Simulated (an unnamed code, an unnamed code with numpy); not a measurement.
# Carriers in SnO2, part 2 of 3

Aim: where do the bands of SnO2 have their extrema, how heavy are electrons and holes, and what Seebeck coefficient follows?

unnamed code; DFT PBEsol, scalar-relativistic, plane waves, PAW; PAW set soft_1.

So far, gap on the ground-state mesh (eV): step 2 (a first look on a coarse mesh) 2.08; step 3 (relaxing the structure) 2.61; step 5 (tight relaxation) 2.63. The relaxed cell has a = 3.191, c = 12.585 Å (conventional setting).

### Step 8. Locating the extrema

Contents of input.yaml:

```yaml
crystal:
  lattice:
    - [3.1914188699, 0.0, 0.0]
    - [-1.595709435, 2.7638498155, 0.0]
    - [0.0, 0.0, 12.5846724501]
  atoms:
    - { symbol: Sn, position: [0.0, 0.0, 0.5] }
    - { symbol: Sn, position: [0.0, 0.0, 0.0] }
    - { symbol: O, position: [0.6666666667, 0.3333333333, 0.4201144334] }
    - { symbol: O, position: [0.6666666667, 0.3333333333, 0.0798855666] }
    - { symbol: O, position: [0.3333333333, 0.6666666667, 0.5798855666] }
    - { symbol: O, position: [0.3333333333, 0.6666666667, 0.9201144334] }
kpoints:
  mp_grid: { grid: [9, 9, 2] }
hamiltonian:
  xc: pbesol
  pseudopotentials: { kind: paw, paw: { folder: soft_1 }, xc_functional: pbe }
scf:
  occupations: { method: gaussian, width: 0.01 }
  n_extra_bands: 12
output:
  eigenvalues: true
  eigenstates:
    kpoints:
      - [0.244288831, 0.234087734, 0.0]
      - [0.254855318, 0.22880449, 0.0]
      - [0.244288831, 0.24323858, 0.0]
      - [0.244288831, 0.234087734, 0.041666667]
      - [0.251760466, 0.236822542, 0.0]
      - [0.251760466, 0.22388129, 0.0]
      - [0.251760466, 0.230351916, 0.029462783]
      - [0.251760466, 0.230351916, -0.029462783]
      - [0.244288831, 0.24055836, 0.029462783]
      - [0.244288831, 0.24055836, -0.029462783]
      - [0.233722343, 0.239370978, 0.0]
      - [0.244288831, 0.224936887, 0.0]
      - [0.244288831, 0.234087734, -0.041666667]
      - [0.236817196, 0.231352925, 0.0]
      - [0.236817196, 0.244294177, 0.0]
      - [0.236817196, 0.237823551, -0.029462783]
      - [0.236817196, 0.237823551, 0.029462783]
      - [0.244288831, 0.227617108, -0.029462783]
      - [0.244288831, 0.227617108, 0.029462783]
basis:
  ecutwfc: 600.0
checkpoint:
  read: start.run
  write: ck
  compress: false
  write_wavefunctions: false
  write_every: 100000
```

Started as:

```sh
dft run input.yaml --threads 4 --pin off --max-ram 16384MiB --backend cpu --events-out ev --progress --plain --runs-dir out
```

Elapsed: 3.2 s, on 4 threads of Arm Neoverse V1, shared host; peak memory 0.52 GiB; 12 s of CPU time.

### Step 9. Curvature at the band edges

Central differences along 13 directions give the curvature at each extremum. Two step lengths are used, which the caption names.

input.yaml, the sections that differ from step 8:

```yaml
output:
  eigenvalues: true
  eigenstates:
    kpoints:
      - [0.0, 0.0, 0.0]
      - [0.004063441, -0.00203172, 0.0]
      - [0.0, 0.003519043, 0.0]
      - [0.0, 0.0, 0.016023303]
      - [0.002873286, 0.001051696, 0.0]
      - [0.002873286, -0.003924982, 0.0]
      - [0.002873286, -0.001436643, 0.011330186]
      - [0.002873286, -0.001436643, -0.011330186]
      [... 98 more points cut here ...]
# crystal, kpoints, hamiltonian, scf, basis, checkpoint: as in step 8
```

It took 11 s on 4 threads; peak memory 0.66 GiB.

This step gave:

```
gap                             : 2.623 eV
least direct gap at the extrema : 3.185 eV
```

Principal masses from central differences at 0.008 and 0.03 1/Å; none where several bands meet, where no mass tensor could be fitted or where the gap at the point is too small for a parabola. Band extrema:

```
      band     point     k1      k2  k3  valleys in the zone  degeneracy  E - E_VBM (eV)  direct gap there (eV)  m1 (m_e)  m2 (m_e)  m3 (m_e)  DOS mass of one valley (m_e)  conductivity mass (m_e)  non-parabolicity (1/eV)
conduction         Γ      0       0   0                    1           1           2.623                  3.185     0.335     0.335      1.35                         0.532                    0.446                        -
   valence  Γ-K 0.72  0.241  0.2408   0                    6           1               0                  6.068      2.96      4.88      7.18                           4.7                      4.4                        -
```

Cartesian directions of the cell. Directional masses, by row:

```
      band     point  branch from the edge  offset from the edge (eV)  m along 100 (m_e)  m along 010 (m_e)  m along 001 (m_e)  m along 110 (m_e)  m along 101 (m_e)  m along 011 (m_e)  m along 111 (m_e)
conduction         Γ                     1                          0              0.335              0.335               1.35              0.335              0.535              0.535              0.447
   valence  Γ-K 0.72                     1                          0               4.21               3.29                7.2               3.04                5.3               4.51               3.77
   valence  Γ-K 0.72                     2                     0.0582                3.8               2.97                  -               2.75               20.5               11.7               5.34
```

Band alignment, in eV, zero at the valence-band maximum:

```
                  energy (eV)
    conduction Γ         2.62
valence Γ-K 0.72         0.00
valence Γ-K 0.72        -0.06
```

The refined gap is 2.623 eV, 7 meV under the value on the ground-state mesh, which misses an extremum.

### Step 10. Boltzmann transport at constant relaxation time

The bands are interpolated by star functions and summed on a fine mesh. With rigid bands and one relaxation time τ, the Seebeck coefficient is free of τ and the conductivities scale with it.

This step: DFT PBEsol, scalar-relativistic, plane waves, PAW; PAW set soft_1 (unnamed code with numpy post-processing).

Numbers from this step:

```
hole density-of-states mass at 300 K     : 18.7 m_e, all valleys
electron density-of-states mass at 300 K : 0.583 m_e, all valleys; rough where light
gap used                                 : 2.623 eV
```

Rigid bands, constant relaxation time; rows that the mesh does not resolve are left out; y agrees with x. Transport, by row, the first 40 of 48 rows:

```
T (K)  doping (cm^-3, + holes)  mu - E_VBM (eV)  S x (uV/K)  S z (uV/K)  sigma/tau x (1/(Ω m s))  sigma/tau z (1/(Ω m s))  kappa_e/tau x (W/(m K s))  kappa_e/tau z (W/(m K s))  S² sigma/tau x (W/(m K² s))  S² sigma/tau z (W/(m K² s))  R_H, B along z (cm³/C)  Lorenz number (1e-8 V²/K²)  conductivity mass (m_e)  minority/majority carriers  mean S with tau ~ 1/DOS (uV/K)
  300                 -1.00e21            3.156       -17.4           1                  6.62e19                  3.92e18                    4.77e14                    2.87e13                      2.00e10                      4160000                -0.00624                         2.4                     0.62                    1.90e-53                           -12.9
  300                 -3.00e20            2.884       -46.5       -19.5                  2.22e19                  3.64e18                    1.59e14                    2.33e13                      4.82e10                       1.38e9                 -0.0208                        2.36                    0.527                    2.40e-48                           -19.9
  300                 -1.00e20            2.758       -80.3       -55.8                  7.80e18                  1.86e18                    5.46e13                    1.20e13                      5.03e10                       5.78e9                 -0.0624                        2.32                    0.485                    9.40e-46                           -35.8
  300                 -3.00e19            2.675      -140.2      -131.8                  2.40e18                  6.74e17                    1.53e13                    3.53e12                      4.71e10                      1.17e10                  -0.209                        2.08                    0.464                    7.70e-44                          -100.7
  300                 -1.00e19             2.63      -220.6      -221.8                  8.09e17                  2.23e17                    4.74e12                    1.10e12                      3.93e10                      1.10e10                  -0.626                        1.92                    0.459                    1.40e-42                          -181.6
  300                 -3.00e18            2.592      -319.7      -324.5                  2.44e17                  6.58e16                    1.37e12                    3.17e11                      2.49e10                       6.93e9                   -2.09                        1.84                    0.459                    1.90e-41                          -279.6
  300                 -1.00e18            2.562        -413      -418.9                  8.12e16                  2.18e16                    4.51e11                    1.05e11                      1.39e10                       3.82e9                   -6.26                        1.82                    0.459                    1.90e-40                          -372.5
  300                 -1.00e17            2.502      -610.9      -617.3                  8.13e15                  2.17e15                    4.49e10                    1.04e10                       3.03e9                       8.28e8                   -62.6                        1.81                    0.459                    1.90e-38                          -570.1
  300                  1.00e17           0.2564        1044        1025                  5.17e14                  2.59e14                     1.78e9                     8.41e8                       5.64e8                       2.72e8                      39                        1.13                     6.54                    1.90e-38                           995.7
  300                  1.00e18           0.1969       845.6       826.8                  5.17e15                  2.59e15                    1.78e10                     8.41e9                       3.70e9                       1.77e9                     3.9                        1.13                     6.54                    1.90e-40                           797.3
  300                  3.00e18           0.1685         751       732.1                  1.55e16                  7.76e15                    5.34e10                    2.52e10                       8.75e9                       4.16e9                     1.3                        1.13                     6.54                    2.10e-41                           702.6
  300                  1.00e19           0.1373       647.2       628.4                  5.17e16                  2.58e16                    1.78e11                    8.41e10                      2.17e10                      1.02e10                    0.39                        1.13                     6.54                    1.90e-42                           598.9
  300                  3.00e19           0.1089       552.6       533.8                  1.55e17                  7.74e16                    5.33e11                    2.52e11                      4.73e10                      2.21e10                    0.13                        1.13                     6.55                    2.10e-43                           504.4
  300                  1.00e20           0.0775       449.1       430.2                  5.15e17                  2.57e17                    1.77e12                    8.39e11                      1.04e11                      4.75e10                  0.0386                        1.14                     6.57                    1.90e-44                           401.3
  300                  3.00e20           0.0483         355       336.1                  1.53e18                  7.60e17                    5.27e12                    2.50e12                      1.93e11                      8.59e10                  0.0126                        1.14                     6.63                    2.00e-45                           308.3
  300                  1.00e21           0.0144       252.9       234.2                  4.98e18                  2.42e18                    1.71e13                    8.17e12                      3.19e11                      1.33e11                 0.00353                        1.14                     6.82                    1.70e-46                           210.2
  600                 -1.00e21            3.155       -34.7         1.2                  6.57e19                  3.91e18                    9.06e14                    5.60e13                      7.93e10                      5400000                -0.00625                         2.3                    0.625                    1.80e-26                           -26.5
  600                 -3.00e20            2.874       -86.9       -40.1                  2.20e19                  3.26e18                    2.88e14                    3.51e13                      1.66e11                       5.25e9                 -0.0208                        2.16                    0.537                    1.40e-23                             -49
  600                 -1.00e20            2.737      -145.3      -106.5                  7.65e18                  1.61e18                    9.88e13                    1.58e13                      1.61e11                      1.83e10                 -0.0625                         2.1                      0.5                    5.70e-22                           -86.9
  600                 -3.00e19            2.639      -228.2      -197.3                  2.34e18                  5.65e17                    2.92e13                    4.95e12                      1.22e11                      2.20e10                  -0.209                        2.01                    0.483                    1.30e-20                          -167.9
  600                 -1.00e19            2.571        -316      -289.3                  7.86e17                  1.95e17                    9.57e12                    1.64e12                      7.84e10                      1.63e10                  -0.626                        1.96                    0.479                    1.40e-19                          -256.3
  600                 -3.00e18            2.505      -417.3      -392.3                  2.36e17                  5.90e16                    2.85e12                    4.88e11                      4.11e10                       9.08e9                   -2.09                        1.94                    0.477                    1.70e-18                          -357.8
  600                 -1.00e18            2.446      -511.3      -486.8                  7.88e16                  1.97e16                    9.48e11                    1.62e11                      2.06e10                       4.67e9                   -6.26                        1.93                    0.477                    1.60e-17                          -451.9
  600                 -1.00e17            2.327      -709.4      -685.2                  7.88e15                  1.97e15                    9.47e10                    1.62e10                       3.97e9                       9.27e8                   -62.6                        1.93                    0.476                    1.60e-15                            -650
  600                  1.00e17           0.5655        1089        1078                  3.59e14                  1.61e14                     1.72e9                     6.76e8                       4.25e8                       1.87e8                    28.6                       0.782                     9.62                    1.60e-15                               -
  600                  1.00e18           0.4465       890.2       879.9                  3.59e15                  1.61e15                    1.72e10                     6.76e9                       2.85e9                       1.24e9                    2.86                       0.782                     9.62                    1.60e-17                           886.4
  600                  3.00e18           0.3897       795.5       785.3                  1.08e16                  4.82e15                    5.17e10                    2.03e10                       6.82e9                       2.97e9                   0.954                       0.782                     9.62                    1.80e-18                           791.7
  600                  1.00e19           0.3274       691.8       681.5                  3.59e16                  1.61e16                    1.72e11                    6.76e10                      1.72e10                       7.46e9                   0.286                       0.782                     9.62                    1.60e-19                             688
  600                  3.00e19           0.2705       597.1       586.8                  1.08e17                  4.82e16                    5.17e11                    2.03e11                      3.84e10                      1.66e10                  0.0953                       0.783                     9.63                    1.80e-20                           593.4
  600                  1.00e20           0.2081       493.3       483.1                  3.58e17                  1.60e17                    1.72e12                    6.75e11                      8.71e10                      3.74e10                  0.0285                       0.784                     9.65                    1.60e-21                           489.8
  600                  3.00e20           0.1506       398.4       388.3                  1.07e18                  4.76e17                    5.17e12                    2.02e12                      1.70e11                      7.18e10                 0.00937                       0.789                     9.71                    1.80e-22                           395.7
  600                  1.00e21            0.086       294.1       284.3                  3.49e18                  1.55e18                    1.73e13                    6.67e12                      3.02e11                      1.25e11                 0.00269                       0.805                     9.92                    1.50e-23                           293.8
  900                 -1.00e21            3.151       -51.5          -2                  6.50e19                  3.87e18                    1.27e15                    7.72e13                      1.73e11                     16200000                -0.00626                        2.17                    0.632                    2.10e-17                             -39
  900                 -3.00e20            2.857        -119       -60.9                  2.16e19                  2.89e18                    3.90e14                    3.94e13                      3.06e11                      1.07e10                 -0.0209                        1.97                     0.55                    3.10e-15                           -77.3
  900                 -1.00e20            2.704      -191.9      -140.3                  7.48e18                  1.36e18                    1.33e14                    1.60e13                      2.75e11                      2.67e10                 -0.0626                        1.93                    0.518                    6.60e-14                          -131.3
  900                 -3.00e19            2.583      -284.4      -237.5                  2.28e18                  4.64e17                    4.02e13                    5.09e12                      1.84e11                      2.62e10                  -0.209                        1.89                    0.505                    1.00e-12                            -219
  900                 -1.00e19             2.49      -375.4      -330.5                  7.63e17                  1.60e17                    1.34e13                    1.72e12                      1.08e11                      1.75e10                  -0.627                        1.88                    0.501                    1.00e-11                          -309.2
  900                 -3.00e18            2.393      -477.8      -433.7                  2.29e17                  4.87e16                    4.01e12                    5.16e11                      5.24e10                       9.16e9                   -2.09                        1.87                      0.5                    1.20e-10                          -411.4
  900                 -1.00e18            2.307      -572.1      -528.2                  7.65e16                  1.63e16                    1.34e12                    1.72e11                      2.50e10                       4.55e9                   -6.27                        1.87                    0.499                     1.10e-9                          -505.6
  900                 -1.00e17            2.128      -770.3      -726.6                  7.65e15                  1.63e15                    1.34e11                    1.72e10                       4.54e9                       8.61e8                   -62.7                        1.87                    0.499                     1.10e-7                          -703.8
```

(Continued in part 3 of 3.)

[Launcher and loader lines and one remark on files are left out of these logs.]

[Logs are printed without paths, hosts, clocks, repeated set-up lines and the standing remarks that a program may print on its own settings, such as how far it seeks lower states.]

[Hosts, paths, dates, database ids (printed as entryN), source tags and the programs' standing remarks are cut or masked in the printed files.]
